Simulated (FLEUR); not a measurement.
Computed results, one entry a study.

## Collinear magnetic orders of GdS with FLEUR

Symmetry: Fm-3m, No. 225, cubic system. The conventional cell has a = 5.591 Å, b = 5.591 Å, c = 5.591 Å, α = 90.00°, β = 90.00°, γ = 90.00°. Nearest to Gd lie 6 S at 2.80 Å. Nearest to S lie 6 Gd at 2.80 Å. Farther neighbours and most contacts between anions are not listed.

```yaml
method: LDA (VWN) with U = 6.7 eV, J = 0.7 eV on Gd f; all-electron FLAPW, Dirac cores, scalar-relativistic bands (and 1 further level or step)
program: FLEUR MaX-R8.1
settings_of_one_run: kmax 3.69 1/bohr, gmax 11.1 1/bohr, muffin tin radii Gd: 2.8, S: 2.03 bohr, lmax Gd: [10, 8], S: [8, 6], hist occupations, smearing width 0.08 eV, mixer Anderson, mixing 0.05, max iterations 130, stop 0.0001 me/bohr³, collinear spin, 6×6×3 k-mesh, double counting FLL, mesh matched on, seeded occupations whole cubic f orbitals, Hund's first rule, starting moments 7 -7 0 0 μB
notes: This is the lowest of 3 finished starts, no proof of the ground state.
lowest_state_found: antiferromagnetic (initial antiferro q=(0,0,1/2) +-)
largest_site_spin_moment: 7.14 μB
next_finished_state: antiferromagnetic, 15.4 meV a seeded atom higher
orbital_moment_on_the_atom_of_largest_spin_along_its_spin_spin_orbit_run: -0.00637 μB
spin_plus_orbital_moment: Gd 7.12 μB
```

The lowest state found is antiferromagnetic, reached from the start antiferro q=(0,0,1/2) +-, with moments up to 7.14 μB. The next finished state costs 15 meV a seeded atom.

Measured cost of this study's runs, whether or not they are used above (FLEUR, GdS), on shared hosts:

| run | level | atoms | k-mesh | hardware | wall time |
| --- | --- | --- | --- | --- | --- |
| SCF | LDA+U, LAPW, spin-polarised | 2 | 6×6×6 | 4 MPI ranks of Arm Neoverse V1 | 7.4 s |
| SCF | LDA+U, LAPW, spin-polarised | 4 | 6×6×3 | 4 MPI ranks of Arm Neoverse V1 | 40 s |
| SCF | LDA+U, LAPW, spin-polarised | 4 | 6×3×6 | 4 MPI ranks of Arm Neoverse V1 | 46 s |
| SCF | LDA+U, LAPW, spin-orbit | 4 | 6×6×3 | 4 MPI ranks of Arm Neoverse V1 | 4 min |
| SCF (altered settings) | LDA+U, LAPW, spin-polarised | 2 | 1×1×1 | 4 threads of Arm Neoverse V1 | 10 s |

[Logs and program files are shortened in this print: banners, set-up blocks, solver, clock and traceback lines can be left out without a mark of their own.]

[Logs are printed without paths, hosts, clocks, repeated set-up lines and the standing remarks that a program may print on its own settings, such as how far it seeks lower states.]

[Hosts, paths, dates, database ids (printed as entryN), source tags and the programs' standing remarks are cut or masked in the printed files.]

[Where a cell is said to come from a database of computed structures, the database is the Materials Project.]
